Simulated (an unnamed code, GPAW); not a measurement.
# Accuracy in the optics of H2PdS2 (model structure)

How far do the settings move the optical read-outs of H2PdS2 (model structure)? The structure is a model built here, which may or may not match a known phase. It was built so: All Ni replaced by Pd and O replaced by S in the P-3m1 structure of NiH2O2. The cell is first relaxed with the unnamed code.

Program: GPAW 26.7.0. Level of theory: DFT, revPBE, plane-wave PAW (GPAW data sets), scalar-relativistic, RPA, optical limit. Results are calculated unless marked as measured.

This is a report of a sequence of runs, with most program output left out.

## 1. The starting structure

The structure is trigonal, space group P-3m1 (No. 164). Conventional cell: a = 3.950 Å, b = 3.950 Å, c = 5.818 Å, α = 90.00°, β = 90.00°, γ = 120.00°. Nearest to Pd lie 6 S at 2.60 Å. S has 1 H at 1.39 Å and 3 Pd at 2.60 Å nearest. H has 1 S at 1.39 Å nearest. All Ni replaced by Pd and O replaced by S in the P-3m1 structure of NiH2O2. Farther neighbours and most contacts between anions are not listed.

## 2. Relaxation

The structure was built or cut out here, so it is relaxed before any spectrum is computed.

This step: DFT, revPBE, plane-wave PAW, default files, scalar-relativistic, relaxation (unnamed code).

Input file input.yaml:

```yaml
crystal:
  lattice:
    - [3.9497973579, 0.0, 0.0]
    - [-1.974898679, 3.4206248518, 0.0]
    - [0.0, 0.0, 5.81833396]
  atoms:
    - { symbol: Pd, position: [0.0, 0.0, 0.0] }
    - { symbol: S, position: [0.6666666667, 0.3333333333, 0.7847] }
    - { symbol: S, position: [0.3333333333, 0.6666666667, 0.2153] }
    - { symbol: H, position: [0.6666666667, 0.3333333333, 0.5463] }
    - { symbol: H, position: [0.3333333333, 0.6666666667, 0.4537] }
kpoints:
  mp_grid: { grid: [7, 7, 4] }
scf:
  occupations: { method: fermi_dirac, width: 0.05 }
hamiltonian:
  xc: revpbe
output:
  forces: true
  stress: true
relax:
  f_tol: 0.02
  max_steps: 50
  cell: {}
```

Launch:

```sh
$ dft run input.yaml --threads 1 --pin off --max-ram 4096MiB --backend cpu --events-out ev --progress --plain --runs-dir out
```

It took 93 s on 1 thread of Arm Neoverse N1, shared host; peak memory 0.38 GiB.

The steps of the relaxation:

| step | energy less that of the first step (eV) | largest force component (eV/Å) | pressure (GPa) | volume (Å³) |
| --- | --- | --- | --- | --- |
| 1 | 0.0000 | 0.5558 | -2.12 | 78.61 |
| 2 | -0.1497 | 0.4754 | 0.83 | 80.73 |
| 3 | -0.1807 | 0.0966 | 0.14 | 83.38 |
| 4 | -0.1976 | 0.2531 | 0.23 | 87.16 |
| 5 | -0.2051 | 0.1818 | 0.03 | 90.74 |
| 6 | -0.2062 | 0.0554 | -0.18 | 90.94 |
| 7 | -0.2063 | 0.0006 | -0.02 | 91.04 |
| 8* | -0.2175 | 0.0039 | 0.15 | 91.04 |
| 9 | -0.2212 | 0.0144 | 0.19 | 93.18 |
| 10 | -0.2243 | 0.0812 | 0.23 | 96.91 |
| 11 | -0.2247 | 0.0047 | 0.05 | 97.63 |
| 12 | -0.2231 | 0.0542 | 0.13 | 101.14 |
| 13 | -0.2239 | 0.0020 | -0.02 | 100.51 |
| 14 | -0.2243 | 0.0037 | 0.00 | 100.02 |
| 15* | -0.2293 | 0.0046 | 0.02 | 100.02 |
| 16 | -0.2297 | 0.0057 | 0.02 | 101.49 |
| 17 | -0.2292 | 0.0641 | 0.15 | 105.35 |
| 18 | -0.2292 | 0.0087 | 0.05 | 106.21 |
| 19 | -0.2288 | 0.0079 | 0.02 | 107.06 |
| 20 | -0.2289 | 0.0035 | -0.01 | 106.84 |
| 21* | -0.2314 | 0.0036 | -0.02 | 106.84 |

Relaxation steps marked * repeat the geometry before them on a plane-wave basis chosen anew for their cell, so energy and pressure can jump there.

The run keeps the 12 symmetry operations that it works with, so distortions that break them were not tested.

| cell as run | before | after | change |
| --- | --- | --- | --- |
| a (Å) | 3.950 | 3.998 | +1.2 % |
| b (Å) | 3.950 | 3.998 | +1.2 % |
| c (Å) | 5.818 | 7.719 | +32.7 % |
| volume (Å³/atom) | 15.72 | 21.37 | +35.9 % |

The atoms that moved most (Å, as changes of fractional coordinates times the final cell):

| atom | dx | dy | dz | length |
| --- | --- | --- | --- | --- |
| H5 | 0.000 | 0.000 | -1.025 | 1.025 |
| H4 | 0.000 | 0.000 | 1.025 | 1.025 |
| S2 | 0.000 | 0.000 | 0.555 | 0.555 |
| S3 | 0.000 | 0.000 | -0.555 | 0.555 |

The relaxed structure:

```cif
data_structure
_symmetry_space_group_name_H-M 'P 1'
_symmetry_Int_Tables_number 1
_cell_length_a 3.9978
_cell_length_b 3.9978
_cell_length_c 7.7189
_cell_angle_alpha 90.000
_cell_angle_beta 90.000
_cell_angle_gamma 120.000
_cell_volume 106.84
loop_
_atom_site_label
_atom_site_type_symbol
_atom_site_fract_x
_atom_site_fract_y
_atom_site_fract_z
_atom_site_occupancy
Pd1 Pd 0.00000 0.00000 0.00000 1
S2 S 0.66667 0.33333 0.85666 1
S3 S 0.33333 0.66667 0.14334 1
H4 H 0.66667 0.33333 0.67913 1
H5 H 0.33333 0.66667 0.32087 1
```

The relaxation ends with a largest force component of 0.0036 eV/Å and a pressure of -0.02 GPa.

## 3. Ground state

The self-consistent density comes first; it also tells whether there is a gap, which decides the occupations and the need for a Drude term.

This step: DFT, revPBE, plane-wave PAW (GPAW data sets), scalar-relativistic, ground state (GPAW 26.7.0).

Input file gs.py:

```python
from ase import Atoms
from ase.dft.bandgap import bandgap
from gpaw import GPAW, PW, FermiDirac

atoms = Atoms(['Pd', 'S', 'S', 'H', 'H'],
              cell=[[3.997806430270, 0.000000000029, 0.000000000000],
                    [-1.998903215160, 3.462201928012, 0.000000000000],
                    [0.000000000000, 0.000000000000, 7.718889213300]],
              scaled_positions=[[1.000000000000, 0.000000000000, 0.000000000000],
                                [0.666666666667, 0.333333333333, 0.856659903100],
                                [0.333333333333, 0.666666666667, 0.143340096900],
                                [0.666666666667, 0.333333333333, 0.679125949500],
                                [0.333333333333, 0.666666666667, 0.320874050500]],
              pbc=[True, True, True])
atoms.calc = GPAW(mode=PW(500), xc='revPBE', kpts={'size': (7, 7, 3), 'gamma': True},
                  occupations=FermiDirac(0.05), maxiter=150, txt='gs.txt')
print('energy (eV)', atoms.get_potential_energy())
print('Fermi level (eV)', atoms.calc.get_fermi_level())
print('valence electrons', atoms.calc.get_number_of_electrons())
print('gap (eV)', bandgap(atoms.calc, output=None)[0])
print('direct gap (eV)', bandgap(atoms.calc, direct=True, output=None)[0])
atoms.calc.write('gs.gpw')
```

Launch:

```sh
$ OMP_NUM_THREADS=1 python gs.py
```

Numbers from this step:

| Item | Value |
| --- | --- |
| energy | -17.81 eV |
| Fermi energy | 2.160 eV |
| electrons | 30 |

There are states at the Fermi level within the smearing, so the occupations stay smeared and the carriers get a Drude term.

## 4. Bands for the response

The response needs many more empty bands than the density does.

This step: DFT, revPBE, plane-wave PAW (GPAW data sets), scalar-relativistic, bands at fixed density (GPAW 26.7.0).

Input file nscf.py:

```python
from ase.dft.bandgap import bandgap
from gpaw import GPAW, FermiDirac

calc = GPAW('gs.gpw').fixed_density(kpts={'size': (12, 12, 6), 'gamma': True}, nbands=57, convergence={'bands': 51},
                                    occupations=FermiDirac(0.05), txt='nscf.txt')
print('gap (eV)', bandgap(calc, output=None)[0])
print('direct gap (eV)', bandgap(calc, direct=True, output=None)[0])
print('top band over the Fermi level (eV)', min(calc.get_eigenvalues(kpt=k)[50] for k in range(len(calc.get_ibz_k_points()))) - calc.get_fermi_level())
calc.write('full.gpw', mode='all')
```

Launch:

```sh
$ OMP_NUM_THREADS=1 python nscf.py
```

## 5. Dielectric function, RPA

Local fields let the induced charge screen the field inside the cell, which as a rule lowers ε, most along directions where the density is uneven.

This step: DFT, revPBE, plane-wave PAW (GPAW data sets), scalar-relativistic, RPA, optical limit (GPAW 26.7.0).

Input file df.py:

```python
from gpaw.response.df import DielectricFunction

df = DielectricFunction('full.gpw', frequencies={'type': 'nonlinear', 'domega0': 0.03, 'omega2': 8},
                        ecut=50,
                        eta=0.05,
                        nbands=51,
                        rate=0.05,
                        txt='df.txt')
for direction in ['x', 'z']:
    df.get_dielectric_function(xc='RPA', direction=direction, filename=f'df_{direction}.csv')
```

Launch:

```sh
$ OMP_NUM_THREADS=1 python df.py
```

The Im ε has structure finer than the step of the table below, so its rows give means over 0.5 eV, whole bins alone (the curve runs from 0.305 to 19.9 eV). Peaks (eV: height): E ∥ x 2.28: 6.71; E ∥ z 4.56: 2.23, 9.28: 2.08, 10.24: 1.84, 11.18: 1.69, 12.18: 2.06, 13.08: 2.27, 14.68: 2.70.

Sum at mesh points, not converged in k. Table of Im ε by photon energy; means over each step:

| photon energy (eV) | E ∥ x | E ∥ z |
| --- | --- | --- |
| 1.0 | 3.55 | 0.0968 |
| 1.5 | 0.896 | 0.0213 |
| 2.0 | 2.82 | 0.0734 |
| 2.5 | 4.78 | 0.284 |
| 3.0 | 2.07 | 0.510 |
| 3.5 | 2.22 | 0.912 |
| 4.0 | 2.25 | 1.04 |
| 4.5 | 1.06 | 1.44 |
| 5.0 | 1.00 | 0.792 |
| 5.5 | 1.26 | 0.515 |
| 6.0 | 1.46 | 0.367 |
| 6.5 | 2.23 | 1.04 |
| 7.0 | 3.78 | 1.27 |
| 7.5 | 3.46 | 0.753 |
| 8.0 | 2.91 | 0.754 |
| 8.5 | 1.83 | 1.30 |
| 9.0 | 1.95 | 1.77 |
| 9.5 | 1.87 | 1.78 |
| 10.0 | 1.83 | 1.63 |
| 10.5 | 1.42 | 1.46 |
| 11.0 | 1.66 | 1.58 |
| 11.5 | 1.41 | 1.22 |
| 12.0 | 1.42 | 1.81 |
| 12.5 | 1.22 | 1.77 |
| 13.0 | 0.992 | 2.00 |
| 13.5 | 1.01 | 1.95 |
| 14.0 | 0.932 | 1.83 |
| 14.5 | 0.890 | 2.41 |
| 15.0 | 0.898 | 1.92 |
| 15.5 | 0.789 | 1.47 |
| 16.0 | 0.755 | 1.31 |
| 16.5 | 0.704 | 1.06 |
| 17.0 | 0.621 | 0.840 |
| 17.5 | 0.607 | 0.733 |
| 18.0 | 0.606 | 0.706 |
| 18.5 | 0.574 | 0.702 |
| 19.0 | 0.532 | 0.662 |
| 19.5 | 0.494 | 0.609 |

## 6. Tetrahedron sum

Another way to do the sum over the zone.

df.py, as its differences from that of step 5:

```diff
@@ -6,5 +6,6 @@
                         nbands=51,
+                        integrationmode='tetrahedron integration',
                         rate=0.05,
                         txt='df.txt')
-for direction in ['x', 'z']:
+for direction in ['x']:
     df.get_dielectric_function(xc='RPA', direction=direction, filename=f'df_{direction}.csv')
```

Launch:

```sh
$ OMP_NUM_THREADS=1 python df.py
```

The tetrahedron sum gives smoother curves; where it departs from the point sum, at least one of the two isn't converged on this mesh.

The Im ε has structure finer than the step of the table below, so its rows give means over 1 eV, whole bins alone (the curve runs from 0.305 to 19.9 eV). Peaks (eV: height): base run 2.3: 6.71; tetrahedron sum 2.5: 8.87, 3.3: 3.36, 4.1: 3.30, 7.3: 4.57.

The runs together. Table of Im ε by photon energy; means over each step:

| photon energy (eV) | base run | tetrahedron sum |
| --- | --- | --- |
| 1 | 7.92 | 8.74 |
| 2 | 3.16 | 4.34 |
| 3 | 2.43 | 2.99 |
| 4 | 2.01 | 2.28 |
| 5 | 0.989 | 1.20 |
| 6 | 1.64 | 1.69 |
| 7 | 3.36 | 3.64 |
| 8 | 2.83 | 2.69 |
| 9 | 1.81 | 1.87 |
| 10 | 1.76 | 1.73 |
| 11 | 1.51 | 1.55 |
| 12 | 1.40 | 1.30 |
| 13 | 1.04 | 1.03 |
| 14 | 0.948 | 0.941 |
| 15 | 0.873 | 0.927 |
| 16 | 0.741 | 0.797 |
| 17 | 0.634 | 0.665 |
| 18 | 0.600 | 0.559 |
| 19 | 0.529 | 0.528 |

## 7. One more variant

In this try the input is made faulty on purpose, to show what that does.

df.py, as its differences from that of step 6:

```diff
@@ -6,4 +6,4 @@
                         nbands=51,
-                        integrationmode='tetrahedron integration',
                         rate=0.05,
+                        intraband=False,
                         txt='df.txt')
```

Launch:

```sh
$ OMP_NUM_THREADS=1 python df.py
```

The run finished. A setting was moved off its sound value on purpose, so it serves as a test and not as the result.

The fault put into the input: the carriers' term left out of a metal.

The base run's input doesn't have this fault.

The runs together. Im ε against photon energy; read off at these points:

| photon energy (eV) | sound run | this run |
| --- | --- | --- |
| 0.50 | 46.9 | 37.9 |
| 1.00 | 2.78 | 1.64 |
| 1.50 | 0.759 | 0.419 |
| 2.00 | 2.28 | 2.14 |
| 2.28 | 6.69 | 6.59 |
| 2.50 | 5.70 | 5.63 |
| 3.00 | 1.31 | 1.26 |
| 3.50 | 1.71 | 1.69 |
| 4.00 | 2.67 | 2.65 |
| 4.50 | 1.06 | 1.05 |
| 5.00 | 1.02 | 1.01 |
| 5.50 | 1.31 | 1.30 |
| 6.00 | 1.28 | 1.27 |
| 6.50 | 2.51 | 2.51 |
| 7.00 | 3.95 | 3.95 |
| 7.15 | 5.12 | 5.12 |
| 7.50 | 3.56 | 3.55 |
| 8.00 | 2.81 | 2.81 |
| 8.50 | 1.80 | 1.80 |
| 9.00 | 2.20 | 2.20 |
| 9.50 | 1.82 | 1.82 |
| 10.00 | 1.89 | 1.89 |
| 10.50 | 1.35 | 1.35 |
| 11.00 | 1.79 | 1.79 |
| 11.50 | 1.37 | 1.36 |
| 12.00 | 1.42 | 1.42 |
| 12.50 | 1.12 | 1.12 |
| 13.00 | 0.899 | 0.898 |
| 13.50 | 0.987 | 0.987 |
| 14.00 | 0.915 | 0.915 |
| 14.50 | 0.904 | 0.904 |
| 15.00 | 0.935 | 0.935 |
| 15.50 | 0.774 | 0.774 |
| 16.00 | 0.771 | 0.771 |
| 16.50 | 0.715 | 0.715 |
| 17.00 | 0.613 | 0.613 |
| 17.50 | 0.599 | 0.599 |
| 18.00 | 0.619 | 0.619 |
| 18.50 | 0.581 | 0.581 |
| 19.00 | 0.549 | 0.549 |
| 19.50 | 0.506 | 0.505 |

## 8. ALDA kernel

ALDA on top of RPA lets exchange and correlation respond too.

This step: DFT, revPBE, plane-wave PAW (GPAW data sets), scalar-relativistic, linear-response TDDFT with the ALDA kernel, optical limit (GPAW 26.7.0).

df.py, as its differences from that of step 7:

```diff
@@ -7,5 +7,4 @@
                         rate=0.05,
-                        intraband=False,
                         txt='df.txt')
 for direction in ['x']:
-    df.get_dielectric_function(xc='RPA', direction=direction, filename=f'df_{direction}.csv')
+    df.get_dielectric_function(xc='ALDA', direction=direction, filename=f'df_{direction}.csv')
```

Launch:

```sh
$ OMP_NUM_THREADS=1 python df.py
```

The runs together. Table of Im ε by photon energy; read off at these points:

| photon energy (eV) | base run | ALDA kernel |
| --- | --- | --- |
| 0.50 | 46.9 | 48.5 |
| 1.00 | 2.78 | 2.80 |
| 1.50 | 0.759 | 0.786 |
| 2.00 | 2.28 | 2.61 |
| 2.28 | 6.69 | 7.49 |
| 2.50 | 5.70 | 5.62 |
| 3.00 | 1.31 | 1.42 |
| 3.50 | 1.71 | 1.91 |
| 4.00 | 2.67 | 2.43 |
| 4.50 | 1.06 | 1.02 |
| 5.00 | 1.02 | 1.03 |
| 5.50 | 1.31 | 1.37 |
| 6.00 | 1.28 | 1.35 |
| 6.50 | 2.51 | 2.63 |
| 7.00 | 3.95 | 4.24 |
| 7.15 | 5.12 | 5.28 |
| 7.50 | 3.56 | 3.67 |
| 8.00 | 2.81 | 2.91 |
| 8.50 | 1.80 | 1.84 |
| 9.00 | 2.20 | 2.40 |
| 9.50 | 1.82 | 1.87 |
| 10.00 | 1.89 | 1.96 |
| 10.50 | 1.35 | 1.42 |
| 11.00 | 1.79 | 1.86 |
| 11.50 | 1.37 | 1.47 |
| 12.00 | 1.42 | 1.53 |
| 12.50 | 1.12 | 1.22 |
| 13.00 | 0.899 | 0.976 |
| 13.50 | 0.987 | 1.08 |
| 14.00 | 0.915 | 0.947 |
| 14.50 | 0.904 | 1.08 |
| 15.00 | 0.935 | 1.06 |
| 15.50 | 0.774 | 0.806 |
| 16.00 | 0.771 | 0.856 |
| 16.50 | 0.715 | 0.750 |
| 17.00 | 0.613 | 0.654 |
| 17.50 | 0.599 | 0.652 |
| 18.00 | 0.619 | 0.644 |
| 18.50 | 0.581 | 0.594 |
| 19.00 | 0.549 | 0.537 |
| 19.50 | 0.506 | 0.488 |

The Im ε (base run) has a distinct peak at 2.28 eV. 

## 9. Carrier damping, 0.01 eV

The carriers' scattering rate is a typed number in the Drude term.

This step: DFT, revPBE, plane-wave PAW (GPAW data sets), scalar-relativistic, RPA, optical limit (GPAW 26.7.0).

Input file df.py:

```python
from gpaw.response.df import DielectricFunction

df = DielectricFunction('full.gpw', frequencies={'type': 'nonlinear', 'domega0': 0.03, 'omega2': 8},
                        ecut=50,
                        eta=0.05,
                        nbands=51,
                        rate=0.01,
                        txt='df.txt')
for direction in ['x']:
    df.get_dielectric_function(xc='RPA', direction=direction, filename=f'df_{direction}.csv')
```

Launch:

```sh
$ OMP_NUM_THREADS=1 python df.py
```

The runs together. Im ε against photon energy; read off at these points:

| photon energy (eV) | base run | carrier damping, 0.01 eV |
| --- | --- | --- |
| 0.50 | 46.9 | 39.7 |
| 1.00 | 2.78 | 1.87 |
| 1.50 | 0.759 | 0.487 |
| 2.00 | 2.28 | 2.16 |
| 2.28 | 6.69 | 6.61 |
| 2.50 | 5.70 | 5.64 |
| 3.00 | 1.31 | 1.27 |
| 3.50 | 1.71 | 1.69 |
| 4.00 | 2.67 | 2.66 |
| 4.50 | 1.06 | 1.05 |
| 5.00 | 1.02 | 1.01 |
| 5.50 | 1.31 | 1.31 |
| 6.00 | 1.28 | 1.28 |
| 6.50 | 2.51 | 2.51 |
| 7.00 | 3.95 | 3.95 |
| 7.15 | 5.12 | 5.12 |
| 7.50 | 3.56 | 3.55 |
| 8.00 | 2.81 | 2.81 |
| 8.50 | 1.80 | 1.80 |
| 9.00 | 2.20 | 2.20 |
| 9.50 | 1.82 | 1.82 |
| 10.00 | 1.89 | 1.89 |
| 10.50 | 1.35 | 1.35 |
| 11.00 | 1.79 | 1.79 |
| 11.50 | 1.37 | 1.36 |
| 12.00 | 1.42 | 1.42 |
| 12.50 | 1.12 | 1.12 |
| 13.00 | 0.899 | 0.898 |
| 13.50 | 0.987 | 0.987 |
| 14.00 | 0.915 | 0.915 |
| 14.50 | 0.904 | 0.904 |
| 15.00 | 0.935 | 0.935 |
| 15.50 | 0.774 | 0.774 |
| 16.00 | 0.771 | 0.771 |
| 16.50 | 0.715 | 0.715 |
| 17.00 | 0.613 | 0.613 |
| 17.50 | 0.599 | 0.599 |
| 18.00 | 0.619 | 0.619 |
| 18.50 | 0.581 | 0.581 |
| 19.00 | 0.549 | 0.549 |
| 19.50 | 0.506 | 0.505 |

The Im ε (base run) has a distinct peak at 2.28 eV. 

## 10. Coarser mesh, 6×6×6

The spectrum is a sum over the zone, so the mesh is the first thing to converge.

This step: DFT, revPBE, plane-wave PAW (GPAW data sets), scalar-relativistic, bands at fixed density (GPAW 26.7.0).

nscf.py, as its differences from that of step 4:

```diff
@@ -3,3 +3,3 @@
 
-calc = GPAW('gs.gpw').fixed_density(kpts={'size': (12, 12, 6), 'gamma': True}, nbands=57, convergence={'bands': 51},
+calc = GPAW('gs.gpw').fixed_density(kpts={'size': (6, 6, 6), 'gamma': True}, nbands=57, convergence={'bands': 51},
                                     occupations=FermiDirac(0.05), txt='nscf.txt')
```

Launch:

```sh
$ OMP_NUM_THREADS=1 python nscf.py
```

## 11. Dielectric function on the coarser mesh, 6×6×6

A change of the response mesh tests the sum over the zone.

This step: DFT, revPBE, plane-wave PAW (GPAW data sets), scalar-relativistic, RPA, optical limit (GPAW 26.7.0).

df.py, as its differences from that of step 9:

```diff
@@ -6,3 +6,3 @@
                         nbands=51,
-                        rate=0.01,
+                        rate=0.05,
                         txt='df.txt')
```

Launch:

```sh
$ OMP_NUM_THREADS=1 python df.py
```

The sum runs over mesh points 0.30 Å⁻¹ apart with no interpolation, so peaks are partly noise of the mesh, and the Drude plasma energy, a sum over the Fermi surface, isn't converged.

The Im ε has structure finer than the step of the table below, so its rows give means over 0.5 eV, whole bins alone (the curve runs from 0.305 to 19.9 eV). Peaks (eV: height): base run 2.28: 6.71; dielectric function on the coarser mesh, 6×6×6 1.77: 3.30, 2.28: 8.77, 2.59: 6.81, 3.18: 8.21, 3.51: 3.62, 4.16: 3.19, 7.15: 7.05.

The runs together. The Im ε by photon energy; means over each step:

| photon energy (eV) | base run | dielectric function on the coarser mesh, 6×6×6 |
| --- | --- | --- |
| 1.0 | 3.55 | 4.79 |
| 1.5 | 0.896 | 1.71 |
| 2.0 | 2.82 | 2.57 |
| 2.5 | 4.78 | 5.23 |
| 3.0 | 2.07 | 3.20 |
| 3.5 | 2.22 | 2.45 |
| 4.0 | 2.25 | 2.36 |
| 4.5 | 1.06 | 1.02 |
| 5.0 | 1.00 | 0.926 |
| 5.5 | 1.26 | 1.40 |
| 6.0 | 1.46 | 1.29 |
| 6.5 | 2.23 | 2.29 |
| 7.0 | 3.78 | 4.12 |
| 7.5 | 3.46 | 3.57 |
| 8.0 | 2.91 | 2.69 |
| 8.5 | 1.83 | 1.86 |
| 9.0 | 1.95 | 1.97 |
| 9.5 | 1.87 | 1.91 |
| 10.0 | 1.83 | 1.60 |
| 10.5 | 1.42 | 1.49 |
| 11.0 | 1.66 | 1.52 |
| 11.5 | 1.41 | 1.55 |
| 12.0 | 1.42 | 1.43 |
| 12.5 | 1.22 | 1.13 |
| 13.0 | 0.992 | 0.991 |
| 13.5 | 1.01 | 0.989 |
| 14.0 | 0.932 | 0.983 |
| 14.5 | 0.890 | 0.898 |
| 15.0 | 0.898 | 0.866 |
| 15.5 | 0.789 | 0.760 |
| 16.0 | 0.755 | 0.797 |
| 16.5 | 0.704 | 0.619 |
| 17.0 | 0.621 | 0.626 |
| 17.5 | 0.607 | 0.650 |
| 18.0 | 0.606 | 0.643 |
| 18.5 | 0.574 | 0.598 |
| 19.0 | 0.532 | 0.507 |
| 19.5 | 0.494 | 0.494 |

## 12. What came out

What this shows: The carriers' damping of 0.05 eV is typed, not computed; it shapes the response at the lowest energies. The run has no spin polarisation; magnetic order or correlation, untested here, could change the spectrum. The cell grew by 36 % in the relaxation, which can come from the guessed start or, where layers or molecules are weakly bound, from the missing dispersion term; a larger cell lowers ε. In this version of GPAW the matrix elements of the optical limit are incomplete, which can lower ε − 1 by up to a tenth where first-row anions or d states rule, and shift it by more in d metals. GPAW's carrier term has the form −ωp²/(ω + i·rate)², which damps like twice the rate and fails at low energy, so the curves leave the lowest energies out. In the base run the sum runs over mesh points 0.15 Å⁻¹ apart with no interpolation, so peaks are partly noise of the mesh, and the Drude plasma energy, a sum over the Fermi surface, isn't converged.

[Machine, clock and banner lines and Python warnings are left out of the logs.]

[Logs are printed without paths, hosts, clocks, repeated set-up lines and the standing remarks that a program may print on its own settings, such as how far it seeks lower states.]

[Hosts, paths, dates, database ids (printed as entryN), source tags and the programs' standing remarks are cut or masked in the printed files.]
